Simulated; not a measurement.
# HfS2 (layers cut from the bulk crystal): the gap up the ladder of methods

Wanted: a ladder of band gaps for HfS2 (layers cut from the bulk crystal), cheapest first.

Main program and level: unnamed code; density functionals, hybrids and G0W0, plane waves, PAW.

This is a report of a sequence of runs, with most program output left out.

**1. Starting point**

The cell holds 9 atoms: 6 S and 3 Hf. Its edges and angles: a = 3.615 Å, b = 3.615 Å, c = 52.100 Å, α = 90.0°, β = 90.0°, γ = 120.0°. It derives from HfS2. Regions: layer 1, 3 atoms (2 S and 1 Hf); layer 2, 3 atoms (2 S and 1 Hf); layer 3, 3 atoms (2 S and 1 Hf). Vacuum lies along c.

The structure was relaxed with PBE-D3(BJ). At the settings of the band run the largest force is still 0.09 eV/Å. The runs that relaxed it are not among those shown. Spin-orbit coupling is left out unless a step names it. The Coulomb interaction is cut off across the vacuum.

**2. PBE on the 6×6×1 mesh**

The cheap functional maps the bands first; the places of the edges decide which points the dearer methods must see.

This step: DFT, PBE, plane waves, PAW; PAW set soft_1.

Contents of input.yaml:

```yaml
crystal:
  lattice:
    - [3.6146916318, 0.0, 0.0]
    - [-1.8073458159, 3.13041478, 0.0]
    - [0.0, 0.0, 52.1]
  atoms:
    - { symbol: S, position: [0.3333333333, 0.6666666667, 0.3613038786] }
    - { symbol: Hf, position: [0.0, 0.0, 0.3892442734] }
    - { symbol: S, position: [0.6666666667, 0.3333333333, 0.4171351214] }
    - { symbol: S, position: [0.3333333333, 0.6666666667, 0.4721230365] }
    - { symbol: Hf, position: [0.0, 0.0, 0.5] }
    - { symbol: S, position: [0.6666666667, 0.3333333333, 0.5278769635] }
    - { symbol: S, position: [0.3333333333, 0.6666666667, 0.5828648786] }
    - { symbol: Hf, position: [0.0, 0.0, 0.6107557266] }
    - { symbol: S, position: [0.6666666667, 0.3333333333, 0.6386961214] }
  periodic: [true, true, false]
kpoints:
  mp_grid: { grid: [6, 6, 1] }
  band_path:
    path:
      - [0, 0, 0]
      - [0.5, 0, 0]
      - [0.3333333333333, 0.3333333333333, 0]
      - [0, 0, 0]
    npoints: 10
hamiltonian:
  xc: pbe
  pseudopotentials: { kind: paw, paw: { folder: soft_1 } }
scf:
  occupations: { method: fermi_dirac, width: 0.02 }
  n_extra_bands: 7
output:
  eigenvalues: true
  forces: true
  stress: true
  write_density: true
  write_potential: true
  elf: true
  volumetric_format: npy
```

On the command line:

```
$ dft run input.yaml --threads 4 --pin off --max-ram 17510MiB --backend cpu --events-out ev --progress --plain --runs-dir out
```

Run time: 13 s. Hardware: 4 threads of Arm Neoverse V2, shared host; peak memory 1.4 GiB.

Numbers from this step:

```yaml
filled_bands: 57
gap: 1.103 eV
valence_top_at: Γ
conduction_bottom_at: M
least_direct_gap: 1.913 eV
cell_height: 52.10 Å
thickness_between_outer_atoms: 14.45 Å
ionisation_potential_top_face: 6.312 eV
electron_affinity_top_face: 5.209 eV
```

The gap is indirect, with the least direct gap 0.81 eV higher.

**3. PBE+SOC on the 6×6×1 mesh**

The many-body steps leave out spin-orbit coupling, so its effect is taken from a two-component run, with twice the bands.

This step: DFT, PBE with spin-orbit coupling, plane waves, PAW; PAW set soft_1.

Changes to input.yaml since step 2:

```diff
@@ -20,13 +20,16 @@
     path:
-      - [0, 0, 0]
-      - [0.5, 0, 0]
-      - [0.3333333333333, 0.3333333333333, 0]
-      - [0, 0, 0]
-    npoints: 10
+      - [0.0, 0.0, 0.0]
+      - [0.5, 0.0, 0.0]
+      - [0.3333333333, 0.3333333333, 0.0]
+      - [0.3, 0.0, 0.0]
+    npoints: 1
 hamiltonian:
   xc: pbe
-  pseudopotentials: { kind: paw, paw: { folder: soft_1 } }
+  pseudopotentials: { kind: paw_fr, paw: { folder: soft_1 } }
 scf:
   occupations: { method: fermi_dirac, width: 0.02 }
-  n_extra_bands: 7
+  n_extra_bands: 14
+magnetization:
+  noncollinear: true
+  spin_orbit: true
 output:
```

It took 89 s on 4 threads; peak memory 4 GiB.

This step gave:

| Property | Result |
| --- | --- |
| gap | 1.040 eV |
| valence top at | Γ |
| conduction bottom at | M |
| least direct gap | 1.907 eV |
| cell height | 52.10 Å |
| thickness between outer atoms | 14.45 Å |
| ionisation potential (top face) | 6.243 eV |
| electron affinity (top face) | 5.203 eV |

The gap stands −0.06 eV against PBE.

**4. HSE06 on the 6×6×1 mesh**

The screened hybrid is the usual rung above semilocal functionals: a quarter of exact exchange, cut off beyond a few ångström.

This step: DFT, HSE06, plane waves, PAW; PAW set soft_1.

Changes to input.yaml since step 3:

```diff
@@ -26,17 +26,8 @@
 hamiltonian:
-  xc: pbe
-  pseudopotentials: { kind: paw_fr, paw: { folder: soft_1 } }
+  xc: hse06
+  pseudopotentials: { kind: paw, paw: { folder: soft_1 } }
 scf:
-  occupations: { method: fermi_dirac, width: 0.02 }
-  n_extra_bands: 14
-magnetization:
-  noncollinear: true
-  spin_orbit: true
+  occupations: { method: fixed }
+  n_extra_bands: 7
 output:
   eigenvalues: true
-  forces: true
-  stress: true
-  write_density: true
-  write_potential: true
-  elf: true
-  volumetric_format: npy
```

It took 4 min on 4 threads; peak memory 10 GiB; 15 min of CPU time.

Numbers from this step:

```
gap                             : 1.934 eV
valence top at                  : Γ
conduction bottom at            : M
least direct gap                : 2.837 eV
ionisation potential (top face) : 6.956 eV
electron affinity (top face)    : 5.022 eV
```

The gap stands +0.83 eV against PBE.

**5. G0W0@PBE, 6×6×1 mesh, 473 empty bands, screening to 50 eV, PAW set soft_1 files**

Now the one-shot GW correction: screening in the RPA, then the self-energy of the levels asked for. This step takes PAW set soft_1 files.

This step: G0W0 on PBE, plane waves, PAW; PAW set soft_1.

Changes to input.yaml since step 4:

```diff
@@ -18,11 +18,4 @@
   mp_grid: { grid: [6, 6, 1] }
-  band_path:
-    path:
-      - [0.0, 0.0, 0.0]
-      - [0.5, 0.0, 0.0]
-      - [0.3333333333, 0.3333333333, 0.0]
-      - [0.3, 0.0, 0.0]
-    npoints: 1
 hamiltonian:
-  xc: hse06
+  xc: pbe
   pseudopotentials: { kind: paw, paw: { folder: soft_1 } }
@@ -30,4 +23,8 @@
   occupations: { method: fixed }
-  n_extra_bands: 7
-output:
-  eigenvalues: true
+  convergence: { dr2_threshold: 1.0e-10 }
+gw:
+  n_empty_bands: 473
+  ecut_chi: 50.0
+  qp_bands: [v3, c3]
+  qp_kpoints: band_edges
+  screening: { model: contour_deformation }
```

Run time: 6 min. Hardware: 4 threads; peak memory 4.7 GiB; 23 min of CPU time.

This step gave:

```yaml
bands_summed: 530
plane_waves_in_the_screening_matrix: 469
g0w0_gap_on_the_mesh: 1.922 eV
k_of_the_valence_top: 0, 0, 0
k_of_the_conduction_bottom: 0, -0.5, 0
starting_gap_on_the_mesh: 1.103 eV
least_direct_g0w0_gap_on_the_computed_points: 2.834 eV
```

The gap on the mesh goes from 1.10 eV to 1.92 eV, a correction of +0.82 eV. Between the two edge states, bare exchange in place of the xc potential would open the gap by 6.54 eV, and correlation takes back 5.72 eV.

**6. The ladder**

Times are wall times on 4 threads of Arm Neoverse V2, shared host, good to a factor of about two. G0W0 rows are gaps on the mesh, lowered by the amount that the mesh misses the start's edges, a rough step that assumes the same correction there, and left as they are where G0W0 moved an edge. Each GW time includes its own self-consistent start, and the row with a band path holds that path's cost.

```tsv
level	mesh	empty bands, cutoff	gap (eV)	least direct gap (eV)	time
PBE	6×6×1	-	1.10	1.91	13 s
PBE+SOC	6×6×1	-	1.04	1.91	89 s
HSE06	6×6×1	-	1.93	2.84	4 min
G0W0@PBE	6×6×1	473, 50 eV	1.92	-	6 min
```

**7. Outcome**

| Item | Value |
| --- | --- |
| PBE | 1.10 eV |
| PBE+SOC | 1.04 eV |
| HSE06 | 1.93 eV |
| G0W0@PBE | 1.92 eV (530 bands) |
| how G0W0 is read | gap on the mesh, lowered by the amount that the mesh misses the start's edges, a rough step that assumes the same correction there |
| known limits | not at the basis limit; coarse mesh for a sheet; no spin-orbit coupling |

In words: The lowest rung within 0.25 eV of G0W0@PBE is HSE06 (1.93 eV). Of the functionals, HSE06 lies nearest G0W0@PBE (+0.01 eV). Spin-orbit coupling changes the PBE gap by −0.06 eV; only rows marked SOC hold it. Bands and cutoff are finite, so the gap is not at the basis limit. The miss can reach some tenths of an eV and take either sign; the mesh is an error of its own. The mesh in the plane is coarse for a sheet; gap and any exciton binding can still move on denser ones.

[Paths, hosts, dates, memory and timing lines, banners, echoed tables and standing remarks are left out of the program output.]

[Logs are printed without paths, hosts, clocks, repeated set-up lines and the standing remarks that a program may print on its own settings, such as how far it seeks lower states.]

[Runs of the session that timed out or met a known fault of the program may be left out.]

[Cells called generated may have been cut or substituted from an entry of the Crystallography Open Database or the Materials Project.]

[Hosts, paths, dates, database ids (printed as entryN), source tags and the programs' standing remarks are cut or masked in the printed files.]
